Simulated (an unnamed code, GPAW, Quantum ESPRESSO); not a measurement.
# Simulated XPS, UPS and emission spectra of Li2O, part 5 of 9

Wanted: projected DOS of Li2O, weighted into photoemission and X-ray emission spectra, at several levels of theory.

unnamed code, Quantum ESPRESSO 7.5 and GPAW 26.7.0; DFT, PBE, plane-wave PAW, default files, scalar-relativistic (the session's first sound run).

So far. Step 3 (With PBEsol): At this level the gap is 4.84 eV on the path. Step 6 (The same cell in Quantum ESPRESSO): At this level the gap is 5.01 eV on the k-mesh of the self-consistent run, which can miss the band edges.

### Step 8. Projected DOS and spectra

Level of this step: DFT, PBE, plane waves, ultrasoft GBRV pseudopotentials, scalar-relativistic (Quantum ESPRESSO).

projwfc.x splits the states by atom and shell, which the spectra need, since each shell has its own cross section.

projwfc.in

```
&projwfc
  prefix = 'pes'
  outdir = './tmp'
  filpdos = 'pes'
  ngauss = 0
  degauss = 0.00735
  DeltaE = 0.05
  Emin = -23.18
  Emax = 16.82
/
```

The run is started by

```bash
$ OMP_NUM_THREADS=1 mpirun -n 4 projwfc.x -nk 4 -in projwfc.in > projwfc.out
```

What it wrote:

```text
[banner, memory and clock lines left out]
Program PROJWFC v.7.5 starts

          URL

     ./tmp/pes.save/

     IMPORTANT: XC functional enforced from input :
     Exchange-correlation= PBE
                           (   1   4   3   4   0   0   0)
     Any further DFT definition will be discarded
     Please, verify this is what you really want

     G-vector sticks info

     Check: negative core charge=   -0.000003

     Gaussian broadening (read from input): ngauss,degauss=   0    0.007350

     Calling projwave ....

  Problem Sizes
  natomwfc =           14
  nbnd     =           16
  nkstot   =          145
  npwx     =          725
  nkb      =           31

     Atomic states used for projection
     (read from pseudopotential files):

     state #   1: atom   1 (O  ), wfc  1 (l=0 m= 1)
     state #   2: atom   1 (O  ), wfc  2 (l=1 m= 1)
     state #   3: atom   1 (O  ), wfc  2 (l=1 m= 2)
     state #   4: atom   1 (O  ), wfc  2 (l=1 m= 3)
     state #   5: atom   2 (Li ), wfc  1 (l=0 m= 1)
     state #   6: atom   2 (Li ), wfc  2 (l=0 m= 1)
     state #   7: atom   2 (Li ), wfc  3 (l=1 m= 1)
     state #   8: atom   2 (Li ), wfc  3 (l=1 m= 2)
     state #   9: atom   2 (Li ), wfc  3 (l=1 m= 3)
     state #  10: atom   3 (Li ), wfc  1 (l=0 m= 1)
     state #  11: atom   3 (Li ), wfc  2 (l=0 m= 1)
     state #  12: atom   3 (Li ), wfc  3 (l=1 m= 1)
     state #  13: atom   3 (Li ), wfc  3 (l=1 m= 2)
     state #  14: atom   3 (Li ), wfc  3 (l=1 m= 3)

 k =   0.0000000000  0.0000000000  0.0000000000
==== e(   1) =   -40.10709 eV ====
     psi = 0.448*[#   5]+0.448*[#  10]+0.052*[#   6]+0.052*[#  11]
    |psi|^2 = 1.000
==== e(   2) =   -39.77075 eV ====
     psi = 0.453*[#   5]+0.453*[#  10]+0.047*[#   6]+0.047*[#  11]
    |psi|^2 = 1.000
==== e(   3) =   -12.58307 eV ====
     psi = 0.663*[#   1]+0.151*[#   6]+0.151*[#  11]+0.018*[#   5]+0.018*[#  10]

    |psi|^2 = 1.000
==== e(   4) =     2.82695 eV ====
     psi = 0.328*[#   2]+0.328*[#   3]+0.328*[#   4]+0.001*[#   7]+0.001*[#   8]
          +0.001*[#   9]+0.001*[#  12]+0.001*[#  13]+0.001*[#  14]
    |psi|^2 = 0.990
==== e(   5) =     2.82695 eV ====
     psi = 0.328*[#   2]+0.328*[#   3]+0.328*[#   4]+0.001*[#   7]+0.001*[#   8]
          +0.001*[#   9]+0.001*[#  12]+0.001*[#  13]+0.001*[#  14]
    |psi|^2 = 0.990
==== e(   6) =     2.82695 eV ====
     psi = 0.328*[#   2]+0.328*[#   3]+0.328*[#   4]+0.001*[#   7]+0.001*[#   8]
          +0.001*[#   9]+0.001*[#  12]+0.001*[#  13]+0.001*[#  14]
    |psi|^2 = 0.990
==== e(   7) =     8.15268 eV ====
     psi = 0.328*[#   1]+0.293*[#   6]+0.293*[#  11]+0.033*[#   5]+0.033*[#  10]

    |psi|^2 = 0.981
==== e(   8) =    14.81508 eV ====
     psi = 0.160*[#   7]+0.160*[#   8]+0.160*[#   9]+0.160*[#  12]+0.160*[#  13]
          +0.160*[#  14]
    |psi|^2 = 0.960
==== e(   9) =    14.81508 eV ====
     psi = 0.160*[#   7]+0.160*[#   8]+0.160*[#   9]+0.160*[#  12]+0.160*[#  13]
          +0.160*[#  14]
    |psi|^2 = 0.960
==== e(  10) =    14.81508 eV ====
     psi = 0.160*[#   7]+0.160*[#   8]+0.160*[#   9]+0.160*[#  12]+0.160*[#  13]
          +0.160*[#  14]
    |psi|^2 = 0.960
==== e(  11) =    21.91231 eV ====
     psi = 0.106*[#   7]+0.106*[#   8]+0.106*[#   9]+0.106*[#  12]+0.106*[#  13]
          +0.106*[#  14]
    |psi|^2 = 0.636
==== e(  12) =    21.91231 eV ====
     psi = 0.106*[#   7]+0.106*[#   8]+0.106*[#   9]+0.106*[#  12]+0.106*[#  13]
          +0.106*[#  14]
    |psi|^2 = 0.636
==== e(  13) =    21.91231 eV ====
     psi = 0.106*[#   7]+0.106*[#   8]+0.106*[#   9]+0.106*[#  12]+0.106*[#  13]
          +0.106*[#  14]
    |psi|^2 = 0.636
==== e(  14) =    24.26991 eV ====

    |psi|^2 = 0.000
==== e(  15) =    24.26991 eV ====

    |psi|^2 = 0.000
==== e(  16) =    30.68115 eV ====
     psi = 0.007*[#   1]+0.004*[#   6]+0.004*[#  11]
    |psi|^2 = 0.017

 k =   0.0441941738  0.0441941738 -0.0441941738
[...]
psi = 0.445*[#   5]+0.445*[#  10]+0.042*[#   6]+0.042*[#  11]+0.004*[#   7]
          +0.004*[#   8]+0.004*[#   9]+0.004*[#  12]+0.004*[#  13]+0.004*[#  14]

[...]
psi = 0.453*[#   5]+0.453*[#  10]+0.046*[#   6]+0.046*[#  11]
[...]
psi = 0.664*[#   1]+0.139*[#   6]+0.139*[#  11]+0.018*[#   5]+0.018*[#  10]
          +0.004*[#   7]+0.004*[#   8]+0.004*[#   9]+0.004*[#  12]+0.004*[#  13]
          +0.004*[#  14]
[...]
psi = 0.317*[#   2]+0.317*[#   3]+0.317*[#   4]+0.008*[#   6]+0.008*[#  11]
          +0.006*[#   1]+0.003*[#   7]+0.003*[#   8]+0.003*[#   9]+0.003*[#  12]
          +0.003*[#  13]+0.003*[#  14]
[...]
psi = 0.326*[#   2]+0.326*[#   3]+0.326*[#   4]+0.002*[#   7]+0.002*[#   8]
          +0.002*[#   9]+0.002*[#  12]+0.002*[#  13]+0.002*[#  14]
[...]
psi = 0.326*[#   2]+0.326*[#   3]+0.326*[#   4]+0.002*[#   7]+0.002*[#   8]
          +0.002*[#   9]+0.002*[#  12]+0.002*[#  13]+0.002*[#  14]
[...]
+0.009*[#   7]+0.009*[#   8]+0.009*[#   9]+0.009*[#  12]+0.009*[#  13]
          +0.009*[#  14]+0.006*[#   2]+0.006*[#   3]+0.006*[#   4]
[...]
+0.159*[#  14]+0.004*[#   2]+0.004*[#   3]+0.004*[#   4]+0.001*[#   5]
          +0.001*[#  10]
[...]
+0.160*[#  14]
[...]
+0.160*[#  14]
[...]
+0.103*[#  14]
[...]
+0.103*[#  14]
[...]
+0.088*[#  14]+0.032*[#   6]+0.032*[#  11]
[...]
+0.005*[#  14]
[...]
+0.005*[#  14]
[...]
+0.040*[#  14]+0.004*[#   1]+0.004*[#   6]+0.004*[#  11]+0.003*[#   2]
          +0.003*[#   3]+0.003*[#   4]+0.002*[#   5]+0.002*[#  10]
[...]
k =   0.0883883476  0.0883883476 -0.0883883476
[...]
+0.012*[#   8]+0.012*[#   9]+0.012*[#  12]+0.012*[#  13]+0.012*[#  14]

[...]
+0.001*[#   8]+0.001*[#   9]+0.001*[#  12]+0.001*[#  13]+0.001*[#  14]

[...]
+0.012*[#   7]+0.012*[#   8]+0.012*[#   9]+0.012*[#  12]+0.012*[#  13]
          +0.012*[#  14]
[...]
+0.017*[#   1]+0.008*[#   7]+0.008*[#   8]+0.008*[#   9]+0.008*[#  12]
          +0.008*[#  13]+0.008*[#  14]+0.003*[#   5]+0.003*[#  10]
[...]
+0.004*[#   9]+0.004*[#  12]+0.004*[#  13]+0.004*[#  14]
[...]
+0.004*[#   9]+0.004*[#  12]+0.004*[#  13]+0.004*[#  14]
[...]
+0.027*[#   7]+0.027*[#   8]+0.027*[#   9]+0.027*[#  12]+0.027*[#  13]
[...]
+0.019*[#  12]+0.019*[#  13]+0.019*[#  14]+0.009*[#   6]+0.009*[#  11]

[...]
+0.002*[#   8]+0.002*[#   9]+0.002*[#  12]+0.002*[#  13]+0.002*[#  14]

[...]
k =   0.1767766953  0.1767766953 -0.1767766953
[...]
k =   0.2209708691  0.2209708691 -0.2209708691
[...]
+0.021*[#  12]+0.021*[#  13]+0.021*[#  14]
[...]
+0.002*[#  13]+0.002*[#  14]
[...]
k =   0.2651650429  0.2651650429 -0.2651650429
[...]
k =   0.3093592168  0.3093592168 -0.3093592168
[...]
+0.002*[#   5]+0.002*[#  10]+0.001*[#   1]
[...]
k =  -0.3535533906 -0.3535533906  0.3535533906
[...]
+0.002*[#   2]+0.002*[#   3]+0.002*[#   4]
[...]
+0.025*[#  11]+0.014*[#   5]+0.014*[#  10]
[...]
+0.019*[#  11]+0.007*[#   5]+0.007*[#  10]
[...]
+0.002*[#   5]+0.002*[#  10]
[...]
k =   0.0883883476  0.0000000000  0.0000000000
[...]
psi = 0.453*[#   5]+0.453*[#  10]+0.045*[#   6]+0.045*[#  11]
[...]
+0.007*[#   1]+0.001*[#   5]+0.001*[#  10]
[...]
+0.161*[#  14]+0.001*[#   5]+0.001*[#  10]
[...]
+0.002*[#  12]+0.002*[#  13]+0.002*[#  14]
[...]
k =   0.1325825215  0.0441941738 -0.0441941738
[...]
+0.002*[#  11]+0.001*[#   1]
[...]
+0.002*[#  11]+0.001*[#   5]+0.001*[#  10]
[...]
k =   0.1767766953  0.0883883476 -0.0883883476
[...]
+0.002*[#  11]+0.001*[#   1]
[...]
k =   0.2209708691  0.1325825215 -0.1325825215
[...]
+0.005*[#   4]+0.004*[#   5]+0.004*[#  10]
[...]
k =   0.2651650429  0.1767766953 -0.1767766953
[...]
+0.021*[#  12]+0.021*[#  13]+0.021*[#  14]
[...]
+0.002*[#   3]+0.002*[#   4]
[...]
+0.005*[#   4]+0.002*[#   5]+0.002*[#  10]
[...]
k =   0.3093592168  0.2209708691 -0.2209708691
[...]
+0.020*[#  12]+0.020*[#  13]+0.020*[#  14]
[...]
+0.003*[#  13]+0.003*[#  14]
[...]
+0.005*[#   4]+0.002*[#   5]+0.002*[#  10]
[...]
k =   0.3535533906  0.2651650429 -0.2651650429
[...]
+0.002*[#   1]+0.001*[#   5]+0.001*[#  10]
[...]
+0.002*[#   5]+0.002*[#  10]
[...]
+0.018*[#  11]+0.001*[#   1]
[...]
+0.002*[#   5]+0.002*[#  10]
[...]
+0.003*[#   3]+0.003*[#   4]
[...]
+0.025*[#   3]+0.025*[#   4]
[...]
+0.021*[#   4]+0.013*[#   1]
[...]
+0.009*[#  11]+0.004*[#   1]
[...]
+0.005*[#  14]+0.002*[#   1]
[...]
psi = 0.001*[#   2]+0.001*[#   3]+0.001*[#   4]
[...]
psi = 0.454*[#   5]+0.454*[#  10]+0.043*[#   6]+0.043*[#  11]
[...]
k =   0.1767766953  0.0000000000  0.0000000000
[...]
k =   0.2209708691  0.0441941738 -0.0441941738
[...]
+0.005*[#  11]+0.003*[#   1]
[...]
k =   0.2651650429  0.0883883476 -0.0883883476
[...]
+0.088*[#  14]+0.003*[#   2]+
[... cut ...]
   5]+0.002*[#  10]
[...]
k =   0.4419417382  0.1767766953 -0.0000000000
[...]
k =  -0.2209708691 -0.4861359121  0.6629126074
[...]
+0.037*[#   4]+0.003*[#   1]
[...]
+0.004*[#   6]+0.004*[#  11]
[...]
+0.001*[#   4]
[...]
k =  -0.1767766953 -0.4419417382  0.6187184335
[...]
+0.002*[#   2]+0.002*[#   3]+0.002*[#   4]
[...]
+0.001*[#   2]+0.001*[#   3]+0.001*[#   4]
[...]
+0.003*[#  10]
[...]
+0.010*[#  11]
[...]
+0.007*[#   5]+0.007*[#  10]
[...]
+0.045*[#   4]+0.002*[#   1]
[...]
+0.042*[#   4]+0.002*[#   1]
[...]
+0.003*[#   2]+0.003*[#   3]+0.003*[#   4]+0.001*[#   1]
[...]
+0.005*[#   2]+0.005*[#   3]+0.005*[#   4]+0.002*[#   1]
[...]
+0.006*[#   4]+0.003*[#   1]
[...]
+0.001*[#   2]+0.001*[#   3]+0.001*[#   4]
[...]
+0.001*[#  10]+0.001*[#   2]+0.001*[#   3]+0.001*[#   4]
[...]
+0.001*[#   2]+0.001*[#   3]+0.001*[#   4]
[...]
k =  -0.1325825215 -0.3977475644  0.5745242597
[...]
+0.002*[#   2]+0.002*[#   3]+0.002*[#   4]
[...]
+0.001*[#   2]+0.001*[#   3]+0.001*[#   4]
[...]
+0.002*[#  10]
[...]
+0.017*[#  11]+0.007*[#   5]+0.007*[#  10]
[...]
+0.017*[#  14]+0.003*[#   5]+0.003*[#  10]+0.002*[#   1]
[...]
+0.005*[#  11]
[...]
+0.004*[#   5]+0.004*[#  10]+0.002*[#   6]+0.002*[#  11]
[...]
+0.007*[#   3]+0.007*[#   4]+0.002*[#   5]+0.002*[#  10]
[...]
+0.043*[#   4]+0.004*[#   1]
[...]
psi = 0.166*[#   6]+0.166*[#  11]+0.084*[#   7]+0.084*[#   8]+0.084*[#   9]
          +0.084*[#  12]+0.084*[#  13]+0.084*[#  14]+0.045*[#   2]+0.045*[#   3]
          +0.045*[#   4]
    |psi|^2 = 0.971
==== e(  11) =    20.19315 eV ====
     psi = 0.201*[#   6]+0.201*[#  11]+0.081*[#   7]+0.081*[#   8]+0.081*[#   9]
          +0.081*[#  12]+0.081*[#  13]+0.081*[#  14]+0.008*[#   5]+0.008*[#  10]
          +0.004*[#   1]+0.003*[#   2]+0.003*[#   3]+0.003*[#   4]
    |psi|^2 = 0.915
==== e(  12) =    21.27867 eV ====
     psi = 0.107*[#   7]+0.107*[#   8]+0.107*[#   9]+0.107*[#  12]+0.107*[#  13]
          +0.107*[#  14]+0.103*[#   6]+0.103*[#  11]+0.006*[#   5]+0.006*[#  10]
          +0.005*[#   2]+0.005*[#   3]+0.005*[#   4]+0.001*[#   1]
    |psi|^2 = 0.876
==== e(  13) =    25.87562 eV ====
     psi = 0.022*[#   6]+0.022*[#  11]+0.007*[#   2]+0.007*[#   3]+0.007*[#   4]
          +0.005*[#   7]+0.005*[#   8]+0.005*[#   9]+0.005*[#  12]+0.005*[#  13]
          +0.005*[#  14]
    |psi|^2 = 0.098
==== e(  14) =    27.53759 eV ====
     psi = 0.122*[#   6]+0.122*[#  11]+0.081*[#   7]+0.081*[#   8]+0.081*[#   9]
          +0.081*[#  12]+0.081*[#  13]+0.081*[#  14]+0.009*[#   5]+0.009*[#  10]
          +0.001*[#   1]
    |psi|^2 = 0.749
==== e(  15) =    28.70884 eV ====
     psi = 0.116*[#   6]+0.116*[#  11]+0.060*[#   7]+0.060*[#   8]+0.060*[#   9]
          +0.060*[#  12]+0.060*[#  13]+0.060*[#  14]+0.006*[#   5]+0.006*[#  10]

    |psi|^2 = 0.608
==== e(  16) =    28.80120 eV ====
     psi = 0.015*[#   7]+0.015*[#   8]+0.015*[#   9]+0.015*[#  12]+0.015*[#  13]
          +0.015*[#  14]+0.005*[#   6]+0.005*[#  11]+0.003*[#   1]+0.002*[#   2]
          +0.002*[#   3]+0.002*[#   4]
    |psi|^2 = 0.114

 k =  -0.0883883476 -0.3535533906  0.5303300859
==== e(   1) =   -39.93435 eV ====
     psi = 0.467*[#   5]+0.467*[#  10]+0.008*[#   7]+0.008*[#   8]+0.008*[#   9]
          +0.008*[#  12]+0.008*[#  13]+0.008*[#  14]+0.008*[#   6]+0.008*[#  11]
          +0.001*[#   2]+0.001*[#   3]+0.001*[#   4]
    |psi|^2 = 1.000
==== e(   2) =   -39.91014 eV ====
     psi = 0.473*[#   5]+0.473*[#  10]+0.011*[#   6]+0.01
```

This step gave:

* gap from the DOS mesh: 5.014 eV
* share of occupied states in no projected shell: 0.002 of the occupied states in the window

Simulated valence spectra by photon energy, shown to 13 eV, since a deeper line would dwarf them at some energies; the 100 % can be that line's tail at the edge; this run's widths, added to any smearing of the DOS itself: Gaussian 0.6 eV, Lorentzian 0.2 eV plus 0.08 an eV of depth. Intensity against binding energy, zero at the valence-band maximum; values in % of the maximum within 13 eV:

| binding energy (eV) | 21.2 eV | 100 eV | 1486.7 eV | 5414.7 eV |
| --- | --- | --- | --- | --- |
| -1.0 | 2.60 | 2.65 | 3.33 | 4.25 |
| -0.5 | 6.97 | 7.02 | 7.64 | 7.86 |
| 0.0 | 34.4 | 34.4 | 34.3 | 29.5 |
| 0.5 | 85.7 | 85.8 | 84.7 | 71.6 |
| 1.0 | 98.5 | 98.5 | 99.0 | 87.0 |
| 1.5 | 71.6 | 71.5 | 75.4 | 73.0 |
| 2.0 | 46.7 | 46.6 | 51.8 | 55.0 |
| 2.5 | 28.2 | 28.1 | 31.1 | 32.8 |
| 3.0 | 9.38 | 9.38 | 11.0 | 12.9 |
| 3.5 | 3.16 | 3.24 | 4.71 | 7.01 |
| 4.0 | 1.67 | 1.77 | 3.29 | 5.89 |
| 4.5 | 1.08 | 1.19 | 2.83 | 5.70 |
| 5.0 | 0.772 | 0.891 | 2.67 | 5.86 |
| 5.5 | 0.581 | 0.714 | 2.67 | 6.21 |
| 6.0 | 0.455 | 0.603 | 2.77 | 6.71 |
| 6.5 | 0.366 | 0.533 | 2.95 | 7.36 |
| 7.0 | 0.302 | 0.489 | 3.20 | 8.18 |
| 7.5 | 0.253 | 0.466 | 3.54 | 9.18 |
| 8.0 | 0.216 | 0.459 | 3.97 | 10.4 |
| 8.5 | 0.186 | 0.467 | 4.52 | 12.0 |
| 9.0 | 0.162 | 0.490 | 5.21 | 13.9 |
| 9.5 | 0.142 | 0.530 | 6.11 | 16.4 |
| 10.0 | 0.126 | 0.592 | 7.28 | 19.6 |
| 10.5 | 0.113 | 0.681 | 8.85 | 23.9 |
| 11.0 | 0.101 | 0.811 | 11.0 | 29.8 |
| 11.5 | - | 1.00 | 14.1 | 38.2 |
| 12.0 | - | 1.29 | 18.7 | 50.7 |
| 12.5 | - | 1.76 | 25.9 | 70.4 |

Maxima picked by a test of local sharpness, so broad peaks and shoulders can be missing; peaks within 0.45 eV of a curve's cut are left out. Valence peaks, by row:

| photon energy (eV) | binding energy (eV) | height (% of the maximum within 13 eV) | main shell | its share (%) |
| --- | --- | --- | --- | --- |
| 21.2 | 0.8569 | 100 | O 2p | 99.22 |
| 100 | 15.21 | 22.7 | O 2s | 99.21 |
| 100 | 0.8569 | 100 | O 2p | 99.47 |
| 1487 | 15.21 | 347.8 | O 2s | 99.91 |
| 1487 | 0.9069 | 100 | O 2p | 94.25 |
| 5415 | 15.21 | 948 | O 2s | 99.95 |
| 5415 | 0.9569 | 87.2 | O 2p | 81.87 |

Spectra as before, but with a recipe of its own (widths, and in some runs the light), which changes peak heights and what is resolved: Gaussian 0.6 eV, Lorentzian 0.2 eV plus 0.08 times the binding energy, linear light, analyser at 54.7°, Fermi edge at 77 K; some photon energies differ too.

(Continued in part 6 of 9.)

[Logs are printed without paths, hosts, clocks, repeated set-up lines and the standing remarks that a program may print on its own settings, such as how far it seeks lower states.]

[Hosts, paths, dates, database ids (printed as entryN), source tags and the programs' standing remarks are cut or masked in the printed files.]

[Maps of the electrostatic potential energy from the unnamed code leave out the sawtooth potential of an applied field or a dipole correction, so their vacuum need not be flat; work functions include it.]

[Peak lists hold at most the 14 tallest peaks of each spectrum; further lines can be left out.]
